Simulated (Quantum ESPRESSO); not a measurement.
# Cr3Te4: parallel and opposed starts, part 3 of 3

Wanted: the moments of Cr3Te4 and the energy of each order that was tried.

Quantum ESPRESSO 7.5; LDA with U = 3.5 eV on Cr d (ortho-atomic projectors); plane waves with GBRV 1.5 LDA potentials, no spin-orbit coupling.

So far, absolute magnetization (μB): step 2 (run 1, typed as ferro +++) 13.3; step 3 (start 2: ferri +−−) 12.7; step 4 (run 3 (ferri ++−)) 12.5; step 7 (the lowest state again, with its states saved) 13.3.

### 8. Projections on atomic orbitals

Level of this step: LDA with U = 3.5 eV on Cr d (ortho-atomic projectors); plane waves with GBRV 1.5 LDA potentials, no spin-orbit coupling, projections on orthogonalised atomic orbitals (Quantum ESPRESSO).

projwfc.x projects the saved states on orthogonalised atomic orbitals of the pseudopotential files.

Output:

```text
[banner, memory and clock lines left out]
Program PROJWFC v.7.5 starts

     [... lines left out ...]
     IMPORTANT: XC functional enforced from input :
     Exchange-correlation= PZ
                           (   1   1   0   0   0   0   0)
     Any further DFT definition will be discarded
     Please, verify this is what you really want

     G-vector sticks info

     Check: negative core charge=   -0.000001

     negative rho (up, down):  0.000E+00 1.013E-02

     Gaussian broadening (read from input): ngauss,degauss=   0    0.010000

     Calling projwave ....

  Problem Sizes
  natomwfc =           46
  nbnd     =           53
  nkstot   =          136
  npwx     =         5092
  nkb      =          106

     Atomic states used for projection
     (read from pseudopotential files):

     state #   1: atom   1 (Cr ), wfc  1 (l=0 m= 1)
     state #   2: atom   1 (Cr ), wfc  2 (l=1 m= 1)
     state #   3: atom   1 (Cr ), wfc  2 (l=1 m= 2)
     state #   4: atom   1 (Cr ), wfc  2 (l=1 m= 3)
     state #   5: atom   1 (Cr ), wfc  3 (l=0 m= 1)
     state #   6: atom   1 (Cr ), wfc  4 (l=2 m= 1)
     state #   7: atom   1 (Cr ), wfc  4 (l=2 m= 2)
     state #   8: atom   1 (Cr ), wfc  4 (l=2 m= 3)
     state #   9: atom   1 (Cr ), wfc  4 (l=2 m= 4)
     state #  10: atom   1 (Cr ), wfc  4 (l=2 m= 5)
     state #  11: atom   2 (Cr ), wfc  1 (l=0 m= 1)
     state #  12: atom   2 (Cr ), wfc  2 (l=1 m= 1)
     state #  13: atom   2 (Cr ), wfc  2 (l=1 m= 2)
     state #  14: atom   2 (Cr ), wfc  2 (l=1 m= 3)
[...]
state #  19: atom   2 (Cr ), wfc  4 (l=2 m= 4)
     state #  20: atom   2 (Cr ), wfc  4 (l=2 m= 5)
     state #  21: atom   3 (Cr ), wfc  1 (l=0 m= 1)
     state #  22: atom   3 (Cr ), wfc  2 (l=1 m= 1)
     state #  23: atom   3 (Cr ), wfc  2 (l=1 m= 2)
     state #  24: atom   3 (Cr ), wfc  2 (l=1 m= 3)
     state #  25: atom   3 (Cr ), wfc  3 (l=0 m= 1)
     state #  26: atom   3 (Cr ), wfc  4 (l=2 m= 1)
     state #  27: atom   3 (Cr ), wfc  4 (l=2 m= 2)
     state #  28: atom   3 (Cr ), wfc  4 (l=2 m= 3)
     state #  29: atom   3 (Cr ), wfc  4 (l=2 m= 4)
     state #  30: atom   3 (Cr ), wfc  4 (l=2 m= 5)
     state #  31: atom   4 (Te ), wfc  1 (l=0 m= 1)
     state #  32: atom   4 (Te ), wfc  2 (l=1 m= 1)
     state #  33: atom   4 (Te ), wfc  2 (l=1 m= 2)
     state #  34: atom   4 (Te ), wfc  2 (l=1 m= 3)
     state #  35: atom   5 (Te ), wfc  1 (l=0 m= 1)
     state #  36: atom   5 (Te ), wfc  2 (l=1 m= 1)
     state #  37: atom   5 (Te ), wfc  2 (l=1 m= 2)
     state #  38: atom   5 (Te ), wfc  2 (l=1 m= 3)
     state #  39: atom   6 (Te ), wfc  1 (l=0 m= 1)
     state #  40: atom   6 (Te ), wfc  2 (l=1 m= 1)
     state #  41: atom   6 (Te ), wfc  2 (l=1 m= 2)
     state #  42: atom   6 (Te ), wfc  2 (l=1 m= 3)
     state #  43: atom   7 (Te ), wfc  1 (l=0 m= 1)
     state #  44: atom   7 (Te ), wfc  2 (l=1 m= 1)
     state #  45: atom   7 (Te ), wfc  2 (l=1 m= 2)
     state #  46: atom   7 (Te ), wfc  2 (l=1 m= 3)

 [... projections of the bands left out ...]

Lowdin Charges:

     Atom #   1: total charge =  13.1500, s =  2.5376, p =  5.9963, d =  4.6161,
                 spin up      =   8.6233, s =  1.2926,
                 spin up      =   8.6233, p =  2.9985, pz=  0.9995, px=  0.9995, py=  0.9995,
                 spin up      =   8.6233, d =  4.3321, dz2=  0.7573, dxz=  0.9446, dyz=  0.9452, dx2-y2=  0.9634, dxy=  0.7217,
                 spin down    =   4.5267, s =  1.2451,
                 spin down    =   4.5267, p =  2.9977, pz=  0.9992, px=  0.9993, py=  0.9992,
                 spin down    =   4.5267, d =  0.2839, dz2=  0.1023, dxz=  0.0306, dyz=  0.0234, dx2-y2=  0.0245, dxy=  0.1031,
                 polarization =   4.0966, s =  0.0475, p =  0.0008, d =  4.0482,
     Atom #   2: total charge =  13.1365, s =  2.5621, p =  5.9967, d =  4.5777,
                 spin up      =   8.5427, s =  1.3116,
                 spin up      =   8.5427, p =  2.9987, pz=  0.9996, px=  0.9996, py=  0.9995,
                 spin up      =   8.5427, d =  4.2324, dz2=  0.9425, dxz=  0.8302, dyz=  0.7367, dx2-y2=  0.8178, dxy=  0.9053,
                 spin down    =   4.5938, s =  1.2504,
                 spin down    =   4.5938, p =  2.9980, pz=  0.9993, px=  0.9994, py=  0.9993,
                 spin down    =   4.5938, d =  0.3453, dz2=  0.0297, dxz=  0.0777, dyz=  0.1112, dx2-y2=  0.0809, dxy=  0.0459,
                 polarization =   3.9490, s =  0.0612, p =  0.0007, d =  3.8870,
     Atom #   3: total charge =  13.1365, s =  2.5621, p =  5.9967, d =  4.5777,
                 spin up      =   8.5427, s =  1.3116,
                 spin up      =   8.5427, p =  2.9987, pz=  0.9996, px=  0.9996, py=  0.9995,
                 spin up      =   8.5427, d =  4.2324, dz2=  0.9425, dxz=  0.8302, dyz=  0.7367, dx2-y2=  0.8178, dxy=  0.9053,
                 spin down    =   4.5938, s =  1.2504,
                 spin down    =   4.5938, p =  2.9980, pz=  0.9993, px=  0.9994, py=  0.9993,
                 spin down    =   4.5938, d =  0.3453, dz2=  0.0297, dxz=  0.0777, dyz=  0.1112, dx2-y2=  0.0809, dxy=  0.0459,
                 polarization =   3.9490, s =  0.0612, p =  0.0007, d =  3.8870,
     Atom #   4: total charge =   6.5395, s =  1.8953, p =  4.6442, d =  0.0000,
                 spin up      =   3.0301, s =  0.9486,
                 spin up      =   3.0301, p =  2.0815, pz=  0.7125, px=  0.6863, py=  0.6828,
                 spin up      =   3.0301, d =  0.0000, dz2=  0.0000, dxz=  0.0000, dyz=  0.0000, dx2-y2=  0.0000, dxy=  0.0000,
                 spin down    =   3.5094, s =  0.9467,
                 spin down    =   3.5094, p =  2.5627, pz=  0.8712, px=  0.8501, py=  0.8414,
                 spin down    =   3.5094, d =  0.0000, dz2=  0.0000, dxz=  0.0000, dyz=  0.0000, dx2-y2=  0.0000, dxy=  0.0000,
                 polarization =  -0.4793, s =  0.0019, p = -0.4812, d =  0.0000,
     Atom #   5: total charge =   6.5395, s =  1.8953, p =  4.6442, d =  0.0000,
                 spin up      =   3.0301, s =  0.9486,
                 spin up      =   3.0301, p =  2.0815, pz=  0.7125, px=  0.6863, py=  0.6828,
                 spin up      =   3.0301, d =  0.0000, dz2=  0.0000, dxz=  0.0000, dyz=  0.0000, dx2-y2=  0.0000, dxy=  0.0000,
                 spin down    =   3.5094, s =  0.9467,
                 spin down    =   3.5094, p =  2.5627, pz=  0.8712, px=  0.8501, py=  0.8414,
                 spin down    =   3.5094, d =  0.0000, dz2=  0.0000, dxz=  0.0000, dyz=  0.0000, dx2-y2=  0.0000, dxy=  0.0000,
                 polarization =  -0.4793, s =  0.0019, p = -0.4812, d =  0.0000,
     Atom #   6: total charge =   6.4494, s =  1.8961, p =  4.5534, d =  0.0000,
                 spin up      =   2.9344, s =  0.9490,
                 spin up      =   2.9344, p =  1.9854, pz=  0.6608, px=  0.6594, py=  0.6652,
                 spin up      =   2.9344, d =  0.0000, dz2=  0.0000, dxz=  0.0000, dyz=  0.0000, dx2-y2=  0.0000, dxy=  0.0000,
                 spin down    =   3.5151, s =  0.9471,
                 spin down    =   3.5151, p =  2.5679, pz=  0.8399, px=  0.8635, py=  0.8645,
                 spin down    =   3.5151, d =  0.0000, dz2=  0.0000, dxz=  0.0000, dyz=  0.0000, dx2-y2=  0.0000, dxy=  0.0000,
                 polarization =  -0.5807, s =  0.0018, p = -0.5825, d =  0.0000,
     Atom #   7: total charge =   6.4494, s =  1.8961, p =  4.5534, d =  0.0000,
                 spin up      =   2.9344, s =  0.9490,
                 spin up      =   2.9344, p =  1.9854, pz=  0.6608, px=  0.6594, py=  0.6652,
                 spin up      =   2.9344, d =  0.0000, dz2=  0.0000, dxz=  0.0000, dyz=  0.0000, dx2-y2=  0.0000, dxy=  0.0000,
                 spin down    =   3.5151, s =  0.9471,
                 spin down    =   3.5151, p =  2.5679, pz=  0.8399, px=  0.8635, py=  0.8645,
                 spin down    =   3.5151, d =  0.0000, dz2=  0.0000, dxz=  0.0000, dyz=  0.0000, dx2-y2=  0.0000, dxy=  0.0000,
                 polarization =  -0.5807, s =  0.0018, p = -0.5825, d =  0.0000,
     Spilling Parameter:   0.0091
```

Elapsed: 3.8 s, on 4 MPI ranks of Intel Xeon Platinum 8488C (Sapphire Rapids), shared host; peak memory 0.41 GiB.

```tsv
atom	moment in the sphere (μB)	Löwdin moment (μB)	Löwdin charge (e)
Cr1	3.683	4.097	13.150
Cr2	3.552	3.949	13.136
Cr3	3.552	3.949	13.136
Te4	-0.238	-0.479	6.540
Te5	-0.238	-0.479	6.540
Te6	-0.282	-0.581	6.449
Te7	-0.282	-0.581	6.449
```

### 9. Occupations of the corrected shells in the lowest state

Occupations of the Hubbard shells:

```tsv
block	type	shell	spin	electrons	occupation numbers
1	Cr	3d	up	4.332	0.719 0.749 0.948 0.951 0.965
1	Cr	3d	down	0.2839	0.021 0.023 0.033 0.104 0.104
2	Cr	3d	up	4.232	0.665 0.679 0.961 0.963 0.965
2	Cr	3d	down	0.3454	0.025 0.027 0.030 0.130 0.134
3	Cr	3d	up	4.232	0.665 0.679 0.961 0.963 0.965
3	Cr	3d	down	0.3454	0.025 0.027 0.030 0.130 0.134
```

### 10. What came out

```yaml
lowest_state_found: ferromagnetic (from ferro +++)
largest_site_moment: 3.68 μB
next_state_with_moments: ferrimagnetic, 124 meV a seeded atom higher
j_of_the_weightiest_shell: 54.3 meV
```

In words: The largest moment changes by 1.2 % between the kept orders, as for well localised moments. The largest moment reads 3.68 μB in the sphere and 4.10 μB by Löwdin projection; a site moment hangs on how space is shared out. Only these 3 starts were compared; other wavevectors, canted and longer-period orders were not.

[Logs and program files are shortened in this print: banners, set-up blocks, solver, clock and traceback lines can be left out without a mark of their own.]

[Logs are printed without paths, hosts, clocks, repeated set-up lines and the standing remarks that a program may print on its own settings, such as how far it seeks lower states.]

[Hosts, paths, dates, database ids (printed as entryN), source tags and the programs' standing remarks are cut or masked in the printed files.]

[Where a cell is said to come from a database of computed structures, the database is the Materials Project.]
